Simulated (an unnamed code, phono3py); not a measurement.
Records of electronic-structure calculations.

**CdS (Greenockite, P6_3mc): solver, mesh and scattering choices in phono3py**

Symmetry: P6_3mc, No. 186, hexagonal system. The conventional cell has a = 4.074 Å, b = 4.074 Å, c = 6.639 Å, α = 90.00°, β = 90.00°, γ = 120.00°. Nearest to Cd lie 4 S at 2.49 to 2.50 Å. Nearest to S lie 4 Cd at 2.49 to 2.50 Å. Farther neighbours and most contacts between anions are not listed.

```yaml
method: DFT LDA, scalar-relativistic, plane waves, PAW; PAW set soft_1; phono3py on the unnamed code's force constants (and 1 further level or step)
program: the unnamed code and phono3py 4.10.0
settings_of_one_run: third order supercell 3×3×2, 3×3×2 supercell, pair cutoff 4.928 Å, dipole term on, q-mesh of the transport sums 15×15×7, isotopes natural, solver RTA, delta function tetrahedron
notes: The database entry behind the starting cell differs from later determinations by our own check (about 0.35 % long). The last step of the mesh series (17x17x9 to 21x21x11) moves κ at 300 K by +0.1 %, while the coarsest mesh gives 57 % of the densest value. A measured thermal conductivity near room temperature is 16 W/m/K (arXiv:1611.05714); the calculated 17.4 W/m/K differs by +9 %. Part of this agreement may be a cancellation, since four-phonon scattering and the shift of frequencies with temperature are both left out.
kappa_at_300_k_rta_natural_isotopes_mesh_15x15x7: 15.4 W/m/K
kappa_at_300_k_rta_pure_mesh_15x15x7: 17.3 W/m/K
kappa_at_300_k_lbte_mesh_15x15x7: 17.4 W/m/K
kappa_at_300_k_with_coherences_mesh_15x15x7: 15.5 W/m/K
kappa_at_300_k_no_dipole_term_mesh_15x15x7: 16.3 W/m/K
```

On these constants κ of CdS (Greenockite) at 300 K is 15.4 W/(m K) in the base run, by relaxation time; smearing and coherences move that between 9.72 and 15.5. The full solution gives 17.4 W/(m K) (phono3py, mesh 15×15×7). On the same constants and mesh the unnamed code's figure, which includes its coherence part, and phono3py's, which doesn't, differ by up to 1.3 %; with phono3py's own coherence part added, which is defined differently, the largest difference is 0.38 %.

Wall times in the study that this comes from, which may hold more runs than are used here (LDA, CdS, 4 atoms in the unit cell, supercell 3×3×2, third-order supercell 3×3×2), on shared hosts:

| program | run | k-mesh | cutoff | dense mesh | hardware | runs | wall time |
| --- | --- | --- | --- | --- | --- | --- | --- |
| unnamed code | finite-displacement phonons and thermal conductivity | 9×9×4 | 420 eV | 15×15×7 | 1 × NVIDIA GB200 (shared by up to 2 runs) with 18 threads of Arm Neoverse V2 | 1 | 14 min |
| phono3py | three-phonon scattering from given force constants | – | – | 15×15×7 | 8 threads of Intel Xeon at 2.70GHz | 10 | 15 s to 6.8 min each |
| phono3py | three-phonon scattering from given force constants (altered settings) | – | – | 3×3×3 | 8 threads of Intel Xeon at 2.70GHz | 1 | 1.3 s |
| phono3py | three-phonon scattering from given force constants (altered settings) | – | – | 7×7×3 | 8 threads of Intel Xeon at 2.70GHz | 1 | 1.1 s |
| phono3py | three-phonon scattering from given force constants (altered settings) | – | – | 9×9×5 | 8 threads of Intel Xeon at 2.70GHz | 1 | 2.6 s |
| phono3py | three-phonon scattering from given force constants | – | – | 13×13×7 | 8 threads of Intel Xeon at 2.70GHz | 1 | 11 s |
| phono3py | three-phonon scattering from given force constants | – | – | 17×17×9 | 8 threads of Intel Xeon at 2.70GHz | 1 | 45 s |
| phono3py | three-phonon scattering from given force constants | – | – | 21×21×11 | 8 threads of Intel Xeon at 2.70GHz | 2 | 1.5 s to 2.2 min each |
| phono3py | three-phonon scattering from given force constants (altered settings) | – | – | 15×15×7 | 8 threads of Intel Xeon at 2.70GHz | 1 | 15 s |

Each time is that of one step. Some steps read the files of earlier runs, which need not all be listed here.

[Logs are printed without paths, hosts, clocks, repeated set-up lines and the standing remarks that a program may print on its own settings, such as how far it seeks lower states.]

[Hosts, paths, dates, database ids (printed as entryN), source tags and the programs' standing remarks are cut or masked in the printed files.]

[A step with changed settings may run another functional than the one named; its input shows which.]
